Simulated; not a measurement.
# Charge state +3 of V_N-Pt_Ga in GaN (F-43m), part 2 of 2

One charge state (+3) of a complex in GaN (F-43m), run in a cell of 54 host atoms with 1 site emptied and Pt put on another atom's site.

Plane-wave PAW DFT, r2SCAN; relaxation and single points of a defect supercell at fixed charge in a uniform background.

So far: Starting point; Relaxing the atoms, r2SCAN.

### Step 3. Single point on the relaxed structure

Level of this step: plane-wave PAW DFT, r2SCAN; single point of a charged defect supercell on the structure relaxed with r2SCAN; PAW set soft_1.

This run also reports how far each state near the gap is spread, and the spin density at the nuclei.

qp3_M1.point/input.yaml reads:

```yaml
crystal:
  checkpoint: "../qp3_M1.relax.run"
  host: checkpoint
total_charge: 3
basis:
  ecutwfc: 500
  xc_grid: 2
hamiltonian:
  xc: r2scan
  pseudopotentials: { kind: paw, paw: { folder: soft_1 } }
kpoints:
  mp_grid: { grid: [2, 2, 2], shift: [0.5, 0.5, 0.5] }
magnetization:
  spin_polarized: true
  initial_magnetization: 1
  spin_locking: { lock_magnetization: hard }
scf:
  occupations: { method: fixed }
  max_iter: 80
output:
  forces: true
  eigenvalues: true
  charged_corrections:
    epsilon: 6.0
    static_epsilon: 10.56
    defect_position: [0.375, 0.375, 0.541667]
  eigenstates: { localisation: true }
  populations: true
  efg: {}
  band_densities: [{ bands: [v1, v1] }, { bands: [c1, c1] }]
  write_density: true
  write_potential: true
  volumetric_format: npy
checkpoint:
  read: "../qp3_M1.relax.run"
  write: "../qp3_M1.point.run"
  compress: false
  write_wavefunctions: false
  write_every: 100000
```

On the command line:

```bash
$ dft run input.yaml --threads 4 --pin off --max-ram 15073MiB --backend cpu --events-out ev --progress --plain --runs-dir out
```

Numbers of over 12 decimals in the logs are rounded to 6 here.

The log of the run:

```text
[...]
crystal.checkpoint: the structure is that of <dir>, a `relax` run, at its step 10: its result, under r2scan at a charge of 3 e; 53 atoms read, 0 with a starting moment; crystal.structure_sha256 for this input is
Pt: output.efg is read without spin–orbit coupling, which moves field gradients at and beside such atoms by some per cent and up to a factor of two; PAW files take it under magnetization.noncollinear and magnetization.spin_orbit
[...]
Crystal: 53 atoms, lattice volume = 614.353 Å³
Basis set: ecut = 500 eV, 15593 PW (Γ), exchange–correlation on 144×144×144 points (8 copies of the dense FFT grid, shifted against one another)
Bands: 295, of which v1, the nominal top of the filled ones, is band 242 counted from 1 (241 counted from 0)
Symmetry: 1 space group operations
[...]
k-points: 4 of 8 (time reversal used)
[...]
Stability of the state it starts from, as read at its close in the collinear treatment: not read, because the mixer in use, unlike msr1, does not test its closes by its own steps (another_mixer); its run was given moments
Starting moments: Σ|m| = 1 μB on 53 of 53 sites; this step starts from the density that it was given
[...]
SCF iter   1: F=—  HF=-121150.085648 eV  |F-HF|=—  |Δ(HF+E_count)|=         —  Δρ=6.32e-7 (↑6.32e-7 ↓5.94e-7)  dr2=5.81e-9  dr2_τ=5.83e-11  dr2_m=5.60e-11  M=1.000 μB ∫|m|=1.112 μB  β_m=1.20  ethr=3.81e-12  ⟨swp⟩=3.5  Hψ=5835  notcnv=0
[...]
SCF iter   2: F=-121150.085648 eV  HF=-121150.085648 eV  |F-HF|=3.27e-9  |Δ(HF+E_count)|=   2.74e-9  Δρ=4.80e-7 (↑4.80e-7 ↓4.63e-7)  dr2=3.74e-9  dr2_τ=3.12e-11  dr2_m=6.87e-12  M=1.000 μB ∫|m|=1.112 μB  ethr=1.20e-12  ⟨swp⟩=5.0  Hψ=10120  notcnv=0
SCF 1 converged in 2 iterations: F = -121150.085648 eV  dr2 = 3.74e-9
[...]
this state was not tested for a lower state beside it, because the mixer in use, unlike msr1, does not test its closes by its own steps (another_mixer; see scf.mixing.algorithm and scf.lower_state_search)
SCF converged after 2 iterations
Magnetization: 1.0000 μB (242.0000 up, 241.0000 down)
Absolute magnetization: 1.1176 μB (∫|ρ↑−ρ↓|, with the PAW one-centre terms)
[...]
Per-site moments (μB) at R_I (Å): [(5.354169794850131e-5, 0.800598), (-0.000450887, 0.798765), (-7.205302458160047e-6, 0.798765), [... 50 left out ...]
Free energy (F): -121150.085648 eV
[...]
Internal energy: -121150.085648 eV  (E = F + TS)
E sigma→0 (E₀):  -121150.085648 eV
Fermi energy:    10.247471 (↑ 10.247471, ↓ 9.462696) eV
[...]
--- Forces (eV/Å), atoms counted from 1 ---
  atom   1  Ga    -0.00200280    -0.00311050     0.00690936
  atom   2  N      0.00047493     0.00121414    -0.00009480
  [... 7 atoms left out ...]
  atom  10  N     -0.00022818     0.00106027    -0.00203929
  [... 1 atom left out ...]
  atom  12  N     -0.00872793     0.00135128    -0.00572831
  [... 3 atoms left out ...]
  atom  16  N     -0.00172686     0.00181884     0.00133121
  [... 7 atoms left out ...]
  atom  24  N     -0.00387262     0.00343834    -0.00831023
  [... 2 atoms left out ...]
  atom  27  Ga    -0.00362455    -0.00088101    -0.00300610
  atom  28  Pt     0.00968800    -0.01433660     0.01270132
  atom  29  N     -0.00153277     0.00367333     0.00273676
  [... 2 atoms left out ...]
  atom  32  Ga     0.00432626    -0.00171287    -0.00447610
  [... 11 atoms left out ...]
  atom  44  Ga    -0.00382573    -0.00062530     0.00412148
  atom  45  N      0.00098931     0.00163789    -0.00137291
  [... 8 atoms left out ...]
  max |Σ_I F_I| component: 2.14e-3 eV/Å
--- PAW observables at the nuclei: V_zz in 10²¹ V/m², potentials from the cell's mean, atoms counted from 1 ---
  [... 18 lines on atoms farther from the defect left out ...]
  atom  10  N  V_zz =    -1.336770   η = 0.9403   by run symmetry: allowed
            electrostatic potential = -517.751576 V   contact ρ = 1412.511610 e/Å³   contact ρ_s (e/Å³): all electrons -0.004375, valence -0.004604
  [... 2 lines on atoms farther from the defect left out ...]
  atom  12  N  V_zz =    +6.677985   η = 0.1751   by run symmetry: allowed
[...]
atom  16  N  V_zz =    +1.252945   η = 0.9601   by run symmetry: allowed
[...]
atom  24  N  V_zz =    -2.794390   η = 0.8084   by run symmetry: allowed
[...]
atom  27  Ga V_zz =   +26.349601   η = 0.0331   by run symmetry: allowed
[...]
atom  28  Pt V_zz =   +31.028726   η = 0.6174   by run symmetry: allowed
[...]
atom  29  N  V_zz =    +4.898966   η = 0.3543   by run symmetry: allowed
[...]
atom  32  Ga V_zz =   +26.208152   η = 0.0263   by run symmetry: allowed
[...]
atom  44  Ga V_zz =   +26.446202   η = 0.0311   by run symmetry: allowed
[...]
atom  45  N  V_zz =    +1.384751   η = 0.9856   by run symmetry: allowed
[...]
--- Charged-cell corrections in eV (Makov–Payne, q = +3.000 e, ε = 6.000 of the electrons, 10.560 with the ions) ---
[...]
E_corr1          = +3.669272  (monopole, q²α_M/2εL)
  F Makov-Payne    = n/a  (the rows are of the electrons' constant alone; dft place-levels tells what screens the charge)
[...]
--- Band table (eV; the first three rows and the last of 8) ---
[...]
[... further k-points left out ...]
--- Löwdin populations: 53 sites ---
  site symbol       q [e]    m [muB]
     0     Ga     12.1207    -0.0000
     1      N      5.7788    -0.0005
  [... 7 atoms left out ...]
     9      N      5.7679    -0.0004
  [... 1 atom left out ...]
    11      N      5.6557     0.0736
  [... 3 atoms left out ...]
    15      N      5.7685     0.0012
  [... 7 atoms left out ...]
    23      N      5.7308     0.2205
  [... 2 atoms left out ...]
    26     Ga     12.1186     0.0050
    27     Pt     17.0119     0.4199
    28      N      5.6925     0.1553
  [... 2 atoms left out ...]
    31     Ga     12.1205     0.0101
  [... 11 atoms left out ...]
    43     Ga     12.1182     0.0016
    44      N      5.7673    -0.0008
  [... 8 atoms left out ...]
  spilling = 0.001706 (of n_electrons = 483.000000)
--- Band densities, each state counted as filled ---
  window                                       electrons  max residual (eV)  cut levels
  bands: [v1, v1]                    1.000000 + 1.000000             1.5e-5           0
  bands: [c1, c1]                    1.000000 + 1.000000             1.6e-5           0
```

It took 2.1 min on 4 threads of Arm Neoverse V2, shared host; peak memory 4.8 GiB.

States next to the filling edge at the first k-point, on the run's own zero (eigenstates.tsv). The participation number counts the atoms that a state is spread over, of 53; bands count from 0.

```tsv
spin	band	energy (eV)	occupation	participation	largest share on	share
down	235	8.900	1.00	27.8	N8	0.08
down	236	8.934	1.00	27.3	N51	0.08
down	237	9.098	1.00	14.7	Pt28	0.19
down	238	9.205	1.00	10.2	Pt28	0.25
down	239	9.407	1.00	26.0	N37	0.07
down	240	9.463	1.00	28.7	N14	0.06
down	241	10.825	0.00	9.4	Pt28	0.26
down	242	11.052	0.00	7.6	Pt28	0.30
down	243	11.158	0.00	5.2	Pt28	0.38
down	244	12.616	0.00	47.8	Ga27	0.05
down	245	13.652	0.00	16.1	Ga27	0.19
up	236	8.903	1.00	25.9	N51	0.07
up	237	9.030	1.00	21.1	Pt28	0.14
up	238	9.102	1.00	14.2	Pt28	0.19
up	239	9.383	1.00	24.9	N37	0.08
up	240	9.451	1.00	27.9	N14	0.06
up	241	10.220	1.00	5.3	Pt28	0.36
up	242	10.765	0.00	8.0	Pt28	0.29
up	243	10.956	0.00	10.5	Pt28	0.23
up	244	12.600	0.00	47.7	Ga27	0.05
up	245	13.612	0.00	15.3	Ga27	0.20
up	246	13.920	0.00	11.5	Ga44	0.19
```

Under r2SCAN at the first k-point of a 2×2×2 shifted mesh, the highest filled state is spin up, spread over 5 of 53 atoms, and the lowest empty one, 0.55 eV above it, is spin up, spread over 8 of 53 atoms.

Löwdin populations of the atoms near the centre, and their excess over far atoms of the same element, which can also hold differences between inequivalent host sites (the log counts sites from 0):

```tsv
atom	distance from the centre (Å)	electrons	excess
Pt28	1.17	17.012	-
N12	2.47	5.656	-0.122
N29	2.52	5.693	-0.085
N24	2.57	5.731	-0.046
Ga32	2.71	12.121	0.001
Ga27	2.71	12.119	-0.001
Ga44	2.73	12.118	-0.001
N10	3.31	5.768	-0.009
```

The largest moments in the atoms' spheres: Pt28 0.30, N24 0.13, N29 0.11, N12 0.06, N35 0.03, N53 0.01 μB.

Contact couplings A = (2/3) μ0 ge μB gN μN ρs / (2S h), for each element's most abundant magnetic isotope:

```tsv
atom	isotope	distance from the centre (Å)	contact spin density (e/Å³)	A (MHz)
Pt28	195Pt	1.17	-5.47	-790.6
Ga17	69Ga	3.36	0.446	71.2
Ga34	69Ga	3.39	0.284	45.2
Ga11	69Ga	3.34	0.263	41.9
Ga19	69Ga	4.04	-0.165	-26.4
N24	14N	2.57	0.452	21.6
Ga25	69Ga	4.03	-0.123	-19.6
N29	14N	2.52	0.337	16.1
N35	14N	5.13	0.220	10.5
Ga46	69Ga	3.36	0.0561	8.9
```

Spin density in the ac plane at fractional y = 0.375, through the centre, with atoms of Ga and N and Pt within 0.45 Å of it.

Ten even steps from '_' (-0.01 e/Å³) to '@' (0.20 e/Å³), each cell a mean:
```
______________________________________________________
______________________________________________________
______________________________________________________
______________________________________________________
__..::..____________----..____________________________
__::**++____________::@@##..__________________________
__..::--____..--::..__::++::__________________________
______________::@@::..____..__________________________
________________--++__________________________________
__________________..__________________________________
______________________________________________________
______________________________________________________
______________________________________________________
______________________________________________________
______________________________________________________
______________________________________________________
______________________________________________________
______________________________________________________
______________________________________________________
______________________________________________________
______________________________________________________
______________________________________________________
______________________________________________________
______________________________________________________
```
Columns run along a (9.5 Å), rows up along c (9.5 Å). Atoms in or near the plane, at fractional coordinates: Ga at (0.00, 0.00), N at (0.08, 0.08), Ga at (0.00, 0.33), N at (0.08, 0.42), Ga at (0.00, 0.67), N at (0.08, 0.75), Ga at (0.33, 0.00), N at (0.42, 0.09), Ga at (0.32, 0.32), Pt at (0.33, 0.69), N at (0.42, 0.75), Ga at (0.67, 0.00), N at (0.75, 0.08), Ga at (0.71, 0.32) and more.

Valence density in the ac plane at fractional y = 0.375, through the centre, with atoms of Ga and N and Pt within 0.45 Å of it. It is the smooth field of the valence electrons, not physical close to the nuclei.

Values in units of 1e0 e/Å³, 13 rows by 16 columns, each cell a mean:
```
4.7 0.5 0.2 0.2 1.5 6.1 1.0 0.2 0.2 0.5 4.9 2.4 0.3 0.2 0.3 2.8
0.7 0.6 0.2 0.1 0.2 0.6 0.8 0.3 0.1 0.1 0.4 0.8 0.5 0.1 0.1 0.2
1.0 2.3 1.0 0.5 0.6 0.7 1.9 1.6 0.4 0.2 0.4 1.7 2.2 0.7 0.2 0.2
0.9 1.6 1.5 1.2 4.1 3.2 1.3 1.7 0.8 0.9 2.1 1.0 2.0 1.3 0.7 1.9
4.9 0.5 0.4 0.5 3.1 5.8 2.1 0.4 0.3 0.9 8.2 3.0 0.4 0.4 0.5 5.6
1.1 0.5 0.1 0.1 0.3 1.1 0.9 0.3 0.1 0.1 0.7 1.0 0.3 0.1 0.1 0.4
1.0 1.7 0.6 0.1 0.1 0.1 0.1 0.1 0.1 0.1 0.4 1.4 1.4 0.4 0.1 0.2
0.9 2.3 1.9 0.6 0.3 0.1 0.0 0.0 0.1 0.2 0.5 1.3 2.5 1.2 0.5 0.8
4.7 0.7 0.7 0.7 2.8 1.8 0.2 0.0 0.0 0.3 2.2 2.5 0.8 0.7 0.7 6.9
2.8 0.5 0.2 0.2 1.2 2.2 0.5 0.1 0.0 0.1 0.9 2.5 0.6 0.2 0.2 1.3
0.8 1.1 0.3 0.1 0.2 0.7 1.2 0.6 0.1 0.1 0.4 1.1 0.9 0.2 0.1 0.2
1.0 2.6 1.6 0.4 0.4 0.6 2.2 2.4 0.7 0.3 0.4 1.7 2.7 1.0 0.3 0.4
2.4 1.1 1.2 0.7 3.4 4.2 0.9 1.3 0.8 1.3 4.6 1.1 1.3 1.0 0.7 4.5
```
Columns run along a (9.5 Å), rows up along c (9.5 Å). Atoms in or near the plane, at fractional coordinates: Ga at (0.00, 0.00), N at (0.08, 0.08), Ga at (0.00, 0.33), N at (0.08, 0.42), Ga at (0.00, 0.67), N at (0.08, 0.75), Ga at (0.33, 0.00), N at (0.42, 0.09), Ga at (0.32, 0.32), Pt at (0.33, 0.69), N at (0.42, 0.75), Ga at (0.67, 0.00), N at (0.75, 0.08), Ga at (0.71, 0.32) and more.

Electrostatic potential energy in the ac plane at fractional y = 0.375, through the centre, with atoms of Ga and N and Pt within 0.45 Å of it. With pseudopotentials it is smooth inside the atoms' cores, unlike the true potential.

Ten even steps from '_' (-31 eV) to '@' (34 eV), each cell a mean:
```
@@##++******++**@@@@##++******++**@@@@##++******++++@@
##**==++******++++##**==++******++++##**==++******++++
++==++**********++++==++**********++++==++**********++
**==++**************++++**************====************
++::..::++**++++**++--..--++********++::__::++********
++--____--++--::--==--____--++++++++++--____--++++++++
++++--..--==..______====::--++==****++++--..--++++****
%%++++++++++::______..==++**++++##@@%%++++++++++++%%@@
@@##++******++..______--******++**@@@@##++******++**@@
##**==++******++--....==********++++##**++++******++++
++==++************++++++**********++++==++**********++
++==++********************************==++************
++::..::****************************++::..::**********
++--____--++++++****************++++++--____--++++++++
++++--..--========++**********++========--..--++==****
%%++++++++++++####++++********++==**%%**++++++++++%%@@
@@##++****++++##@@##==++********==**@@%%++++****++**@@
##**==++****++++####++++********++==**##++==******++++
++==++********++======++************++====++********++
**==++************++====**************====++**********
++::..::**********++::__::++********++::__::++********
++--____--++++==++++--____--++++++++++--____--++++==++
++++--..--++++****++++--..--++++****++++--..--++==****
%%++++++++++++%%@@%%++++++++++++##@@%%++++++++++++##@@
```
Columns run along a (9.5 Å; values clipped at the 3rd and 97th percentile), rows up along c (9.5 Å). Atoms in or near the plane, at fractional coordinates: Ga at (0.00, 0.00), N at (0.08, 0.08), Ga at (0.00, 0.33), N at (0.08, 0.42), Ga at (0.00, 0.67), N at (0.08, 0.75), Ga at (0.33, 0.00), N at (0.42, 0.09), Ga at (0.32, 0.32), Pt at (0.33, 0.69), N at (0.42, 0.75), Ga at (0.67, 0.00), N at (0.75, 0.08), Ga at (0.71, 0.32) and more.

From the caveats of place-levels on the r2SCAN run of this state at a 2×2×2 shifted mesh, each cut to its opening words:

- charge +3 (1 μB): it parts from the run at its places by a charge that spreads by about 1.6 Å along one vector (1.3 Å or more is wide), by the spins about the atoms, where the [...]
- charge +3 (1 μB): its alignment with the host at atomic sites is doubtful: the mean over the far sites moves by -0.0671 eV from their farther parts to their nearer, more than [...]
- charge +3 (1 μB): flagged: stability check not made

### Step 4. Results

```yaml
charge: +3
total_moment: 1.00 μB, locked in the input
energy_gained_in_the_first_finished_relaxation_of_this_state_as_set_up: 2.05 eV, from the randomly displaced start
largest_displacement_from_the_ideal_sites: 0.30 Å
atoms_nearest_to_the_centre: Pt 1.17, N 2.47, N 2.52, N 2.57, Ga 2.71, Ga 2.71, Ga 2.73 Å
highest_filled_state_at_the_first_k_point: spin up, spread over 5 of 53 atoms
lowest_empty_state_at_the_first_k_point: 0.55 eV above it, spin up, spread over 8 of 53 atoms
largest_moment_in_an_atom_s_sphere: 0.30 μB on Pt28
largest_contact_hyperfine_coupling: -791 MHz (195Pt, Pt28)
```

In words: At charge +3 the cell relaxes by 2.05 eV from its start (a figure that depends in part on that start) in its first finished relaxation; after the last one (r2SCAN) atoms stand up to 0.30 Å from the ideal sites; at the first k-point the highest filled state is spread over 5 of 53 atoms and the lowest empty one lies 0.55 eV above it. place-levels (r2SCAN) holds charge +3 at 1 μB, and puts (+3/+2) at -0.15 eV above the valence top, with a gap of 2.17 eV. The energy fell by 2.045 eV from the randomly displaced start; against the sites as typed, Ga44 ends farthest off, by 0.30 Å, once the mean shift is taken out. Against a neutral run at the same places, place-levels reads the difference in charge as wide (1.57 Å where it is widest against the cell, wide from 1.35 Å); the carrier so read can be that of either run. Keep in mind: r2SCAN makes the gap too small and tends to spread out bound carriers; spin–orbit coupling, which can matter with heavy atoms, is left out.

[Logs are printed without paths, hosts, clocks, repeated set-up lines and the standing remarks that a program may print on its own settings, such as how far it seeks lower states.]

[Hosts, paths, dates, database ids (printed as entryN), source tags and the programs' standing remarks are cut or masked in the printed files.]

[A defect's name tells the site on which it was built; relaxed atoms can leave that site.]

[For some hosts the program warned that the k-mesh of the response run may be too coarse for force constants and the static dielectric constant; such warnings are not shown here.]
